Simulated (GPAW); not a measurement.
# KF (Fm-3m): how ε∞ follows the gap

The empty bands of KF (Fm-3m) are shifted up rigidly by Δ, and ε∞ is computed for each shift.

Symmetry: Fm-3m, No. 225, cubic system. The conventional cell has a = 5.344 Å, b = 5.344 Å, c = 5.344 Å, α = 90.00°, β = 90.00°, γ = 90.00°. K on site a is surrounded by 6 F at 2.67 Å. Around F on site b lie 6 K at 2.67 Å.

Method: GPAW 26.7.0, PBE, RPA, k-mesh 11×11×11, local fields up to 50 eV, Lorentzian half width 0.15 eV.

Launch of the response step: `OMP_NUM_THREADS=1 python df.py`. The series took 77 s in all, its band step included, on 1 thread of Arm Neoverse V2 (shared host).

```
Δ (eV)     ε∞
  0.00  1.911
  0.40  1.887
  0.80  1.865
  1.20  1.844
  1.60  1.824
  2.00      ?
```

With one effective transition at E₀ and fixed dipole strength, ε∞ − 1 = A/(E₀ + Δ), so 1/(ε∞ − 1) is linear in Δ.

Working, on the rows shown:

| x = Δ (eV) | y = 1/(ε∞ − 1) |
| --- | --- |
| 0 | 1.09769 |
| 0.4 | 1.1274 |
| 0.8 | 1.15607 |
| 1.2 | 1.18483 |
| 1.6 | 1.21359 |

Means: x̄ = 0.8, ȳ = 1.1559. Σ(x − x̄)(y − ȳ) = 0.1157, Σ(x − x̄)² = 1.6. Slope = 0.1157 / 1.6 = 0.07231; intercept = ȳ − slope · x̄ = 1.0981. Turned back into ε∞, the line misses the rows shown by at most 0.00032.

Q: Predict the last column of the withheld row from the fit.

A: At x = 2 the line gives y = 1.2427, that is 1.805. The run gave 1.806, so the extrapolation is off by 0.0013, 1.2 % of the range in the table.

Refitted with all rows, the slope is 0.0716 and the intercept 1.0985. These give E₀ = intercept/slope = 15.3 eV, far above the least direct gap of 6.18 eV: most of the screening comes from transitions well over the edge. Over the first step ε∞ falls by 3 % per eV. Excitons are left out; PBE gaps are as a rule too small. The values come from a sum over the points of one k-mesh and carry its error, which grows as the direct gap shrinks. This version of GPAW has incomplete matrix elements in the optical limit, which can lower ε − 1 by up to a tenth where first-row anions or d states rule.

[Logs are printed without paths, hosts, clocks, repeated set-up lines and the standing remarks that a program may print on its own settings, such as how far it seeks lower states.]
